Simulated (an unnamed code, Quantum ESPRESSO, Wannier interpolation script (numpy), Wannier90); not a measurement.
# Berry curvature and Hall response of NiPt, part 2 of 2

Wanted: a Wannier model of NiPt with spin–orbit coupling, checked against the run, and its Hall response.

Quantum ESPRESSO and Wannier90; PBE, plane waves, spinors with spin–orbit coupling; Wannier interpolation.

So far. Step 9 (Sums over the zone): On the meshes from coarse to fine the spin Hall component z:xy at 300 K reads 1732, 1694 and 1681 (hbar/e) S/cm. The last step changes it by under 1 %, so at the Fermi energy the sum has settled for this model.

### 9. Sums over the zone (continued)

Touching points found near the Fermi energy:

| k1 | k2 | k3 | lower band of the model | E - EF (eV) | Chern number (0: line or unresolved) |
| --- | --- | --- | --- | --- | --- |
| -0.1247 | 0.3626 | 0 | 21 | 0.046 | 0 |
| 0.3626 | -0.1247 | 0 | 21 | 0.046 | 0 |
| 0.0845 | -0.3467 | 0 | 21 | -0.043 | 0 |
| -0.3467 | 0.0845 | 0 | 21 | -0.043 | 0 |
| -0.484 | 0 | 0.4243 | 18 | -0.171 | -1 |
| 0 | -0.484 | 0.4243 | 18 | -0.171 | -1 |
| 0.4999 | 0.5 | 0.102 | 16 | -0.004 | 2 |
| 0 | 0.2563 | 0.444 | 21 | -0.017 | 1 |
| 0.2563 | 0 | 0.444 | 21 | -0.017 | 1 |
| 0.0213 | -0.4734 | -0.5 | 20 | 0.055 | 0 |
| -0.4734 | 0.0213 | -0.5 | 20 | 0.055 | 0 |
| -0.3253 | -0.3568 | 0 | 19 | -0.159 | 0 |
| -0.0601 | -0.3386 | 0 | 21 | -0.086 | 0 |
| -0.3386 | -0.0601 | 0 | 21 | -0.086 | 0 |
| -0.5 | 0 | -0.2862 | 20 | 0.127 | 1 |
| 0 | -0.5 | -0.2862 | 20 | 0.127 | 1 |
| -0.3292 | 9.00e-4 | 0 | 21 | -0.136 | 0 |
| 9.00e-4 | -0.3292 | 0 | 21 | -0.136 | 0 |
| 0.0048 | 0.249 | 0.5 | 23 | 0.17 | 0 |
| 0.249 | 0.0048 | 0.5 | 23 | 0.17 | 0 |
| 0.3682 | 0.3802 | 0 | 20 | 0.125 | 0 |
| -0.3318 | 0.4334 | 0 | 18 | 0.002 | 0 |
| 0.4334 | -0.3318 | 0 | 18 | 0.002 | 0 |
| -0.484 | 0 | -0.4243 | 18 | -0.171 | 1 |
| 0 | -0.484 | -0.4243 | 18 | -0.171 | 1 |
| 0.5 | 0 | 0.2862 | 20 | 0.127 | -1 |
| 0 | 0.5 | 0.2862 | 20 | 0.127 | -1 |
| 0.0287 | 0.3315 | 0 | 21 | -0.124 | 0 |
| 0.3315 | 0.0287 | 0 | 21 | -0.124 | 0 |
| 0.3729 | 0.1492 | 0 | 21 | 0.108 | 0 |
| 0.1492 | 0.3729 | 0 | 21 | 0.108 | 0 |
| 0.3442 | -0.0776 | 0 | 21 | -0.056 | 0 |
| -0.0776 | 0.3442 | 0 | 21 | -0.056 | 0 |
| 0.0539 | 0.3369 | 0 | 21 | -0.095 | 0 |
| 0.3369 | 0.0539 | 0 | 21 | -0.095 | 0 |
| 0 | 0.5 | -0.4679 | 19 | -0.089 | 1 |
| 0.5 | 0 | -0.4679 | 19 | -0.089 | 1 |
| 0 | 0 | -0.2635 | 22 | 0.099 | -1 |
| -0.2142 | 0.0175 | -0.4328 | 21 | -0.134 | 0 |
| 0.0175 | -0.2142 | -0.4328 | 21 | -0.134 | 0 |

Lorentzian half width 0.1 eV; sound only where both levels lie in the frozen window. Table of interband conductivity by photon energy:

| photon energy (eV) | Re xx = Re yy (S/cm) | Re zz (S/cm) | Re xy (S/cm) | Im xy (S/cm) |
| --- | --- | --- | --- | --- |
| 0.0000 | 7145 | 8009 | 1077 | 0 |
| 0.2500 | 10578 | 10698 | 690 | 1009 |
| 0.5000 | 7990 | 7497 | -119 | 846 |
| 0.7500 | 7249 | 6867 | -565 | 566 |
| 1.0000 | 7134 | 7175 | -617 | 176 |
| 1.2500 | 6879 | 6520 | -407 | -96 |
| 1.5000 | 6753 | 5891 | -314 | -107 |
| 1.7500 | 6473 | 5510 | -245 | -162 |
| 2.0000 | 5612 | 5155 | -175 | -145 |
| 2.2500 | 5522 | 4473 | -183 | -68 |
| 2.5000 | 5068 | 4303 | -249 | -147 |
| 2.7500 | 4843 | 4362 | -193 | -257 |
| 3.0000 | 4728 | 4415 | -91 | -296 |
| 3.2500 | 4468 | 4311 | 33 | -248 |
| 3.5000 | 4187 | 4266 | 28 | -153 |
| 3.7500 | 3940 | 4203 | -1 | -142 |
| 4.0000 | 3804 | 4028 | 11 | -155 |
| 4.2500 | 3517 | 3719 | 23 | -149 |
| 4.5000 | 3399 | 3512 | 31 | -138 |
| 4.7500 | 3426 | 3415 | 38 | -150 |
| 5.0000 | 3370 | 3362 | 67 | -139 |
| 5.2500 | 3349 | 3320 | 94 | -113 |
| 5.5000 | 3177 | 3192 | 102 | -98 |
| 5.7500 | 3104 | 3107 | 103 | -68 |
| 6.0000 | 3257 | 3052 | 99 | -71 |

### 10. Spin Hall conductivity by postw90

postw90 gives one component by its own formula, as a check of size and sign.

w.win

```
(the same file with)
berry = true
berry_task = shc
shc_method = qiao
berry_kmesh = 15 15 12
shc_alpha = 1
shc_beta = 2
shc_gamma = 3
kubo_adpt_smr = false
kubo_smr_fixed_en_width = 0.1
fermi_energy_min = 20.1995
fermi_energy_max = 22.1995
fermi_energy_step = 0.1
```

Command:

```sh
$ OMP_NUM_THREADS=1 mpirun -n 2 postw90.x w > shc.out
```

T = 0 K, mesh [15, 15, 12]. The spin Hall conductivity, z:xy by shift of the Fermi energy, zero at the Fermi energy typed for the model:

| shift of the Fermi energy (eV) | spin Hall conductivity, z:xy ((hbar/e) S/cm) |
| --- | --- |
| -1.000 | 243 |
| -0.900 | 508 |
| -0.800 | 512 |
| -0.700 | 717 |
| -0.600 | 1153 |
| -0.500 | 1167 |
| -0.400 | 1677 |
| -0.300 | 1618 |
| -0.200 | 1306 |
| -0.100 | 1321 |
| 0.000 | 1407 |
| 0.100 | 2046 |
| 0.200 | 1262 |
| 0.300 | 1608 |
| 0.400 | 1149 |
| 0.500 | 743 |
| 0.600 | 611 |
| 0.700 | 652 |
| 0.800 | 435 |
| 0.900 | 373 |
| 1.000 | 350 |

The scan is centred on the Fermi energy typed for the model. At zero temperature and on this coarse mesh it is a rough check: at zero shift it gives 1407, and the dense sum at 300 K gave 1681 for this component. The two also damp close pairs of states differently (0.1 and 0.02 eV), which matters where spin–orbit splittings are that small.

### 11. A check by hand

The volume an atom is 13.14 Å³, and its cube root, d = 2.36 Å, serves as a length scale. One conductance quantum over that length gives (e²/h)/d = 3.874×10⁻⁵ S / 2.36×10⁻⁸ cm = 1642 S/cm. The computed 1213 S/cm is 0.74 of that. For a sample with a resistivity of 50 μΩ cm (σ = 2×10⁴ S/cm, a value assumed for the example) the Hall angle would be 1213/20000 = 6.1 %.

### 12. What came out

| Item | Value |
| --- | --- |
| state | ferromagnetic |
| anomalous Hall conductivity at 300 K (yz, zx, xy) | 0, 0, 1213 S/cm |
| anomalous Nernst conductivity at 300 K | 0, 0, -0.97 A/(m K), in doubt |
| spin Hall conductivity z:xy (spin:current,field) at 300 K | 1681 (hbar/e) S/cm |
| Wannier functions | 36, miss along the path 28 meV r.m.s. near the Fermi energy |

What this shows: At 300 K the intrinsic Hall conductivity along the spin axis is 1213 S/cm. The spin Hall conductivity z:xy is 1681 (hbar/e) S/cm, of the size found in the strongest spin Hall conductors. Within ±1.0 eV this spin Hall component is largest in size, about 1703, with the Fermi energy shifted by 0.05 eV; away from zero shift the mesh wasn't checked. In doubt: the Nernst value (not converged in the mesh). A shift of the Fermi energy by ±0.1 eV moves the largest component between 831 and 1374 S/cm. The curvature is concentrated in small spots (up to 578 Å² on the map), which is why the sums need dense meshes. The search found 14 touching points with a Chern number within 0.2 eV of the Fermi energy; their charges sum to +5, so the list is not whole. In the results only the spin Hall component with the spin along the moments is given; where spin–orbit splittings are small, it also hangs on the damping of close pairs (0.02 eV here). Only the intrinsic part is computed; wherever there are carriers, scattering adds side-jump and skew parts of either sign. The typed magnetic state was kept; it was not shown to be the lowest, and a real sample may order otherwise. The cell comes from a database of computed structures and need not be a phase that has been made.

[Logs and program files are shortened in this print: banners, set-up blocks, solver, clock and traceback lines can be left out without a mark of their own.]

[Logs are printed without paths, hosts, clocks, repeated set-up lines and the standing remarks that a program may print on its own settings, such as how far it seeks lower states.]

[Hosts, paths, dates, database ids (printed as entryN), source tags and the programs' standing remarks are cut or masked in the printed files.]

[Where a cell is said to come from a database of computed structures, the database is the Materials Project.]

[Lattice constants of own cells that a recipe calls measured were typed without a cited source.]

[This study's Quantum ESPRESSO runs used version 7.5.]
